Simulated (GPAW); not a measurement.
RbCl (Pm-3m), treated twice.

```xyz
2
Lattice="3.9360 0.0000 0.0000 0.0000 3.9360 0.0000 0.0000 0.0000 3.9360" Properties=species:S:1:pos:R:3 pbc="T T T"
Rb    0.0000    0.0000    0.0000
Cl    1.9680    1.9680    1.9680
```

The cell and positions are those that the Materials Project relaxed with its own functionals (PBE, PBE+U or r2SCAN), kept fixed. This is not the form that RbCl usually takes at ambient conditions.

The first (GPAW, G0W0 on LDA, PAW, 4×4×4 mesh, 182 bands, screening to 120 eV, Godby-Needs plasmon pole) moved the gap on the mesh from 4.53 eV to 7.34 eV.

What gap does the second give (GPAW, one-shot PBE0 on LDA, PAW, 4×4×4 mesh, static)?

7.12 eV, that is −0.22 eV from the first. A hybrid holds a fixed share of exchange, and no screening is computed.

The 4×4×4 mesh is coarse for this cell, which bears on the long-range parts of exchange and screening.

Wall times in the study that this comes from, which may hold more runs than are used here (GPAW, RbCl, 2 atoms, cutoff 450 eV), all on 4 MPI ranks of Arm Neoverse V1, shared host:

| run | level | k-mesh | bands | screening cutoff | frequencies | wall time |
| --- | --- | --- | --- | --- | --- | --- |
| SCF | LDA | 6×6×6 | – | – | – | 4.4 s |
| states at fixed density | LDA | 4×4×4 | 401 | – | – | 13 s |
| G0W0 | LDA | 4×4×4 | 182 | 120 eV | plasmon pole | 43 s |
| hybrid levels | PBE0 on LDA | 4×4×4 | – | – | – | 3.9 s |

Each time is that of one step. Some steps read the files of earlier runs, which need not all be listed here.

[Paths, hosts, dates, memory and timing lines, banners, echoed tables and standing remarks are left out of the program output.]

[Logs are printed without paths, hosts, clocks, repeated set-up lines and the standing remarks that a program may print on its own settings, such as how far it seeks lower states.]

[Runs of the session that timed out or met a known fault of the program may be left out.]

[Hosts, paths, dates, database ids (printed as entryN), source tags and the programs' standing remarks are cut or masked in the printed files.]
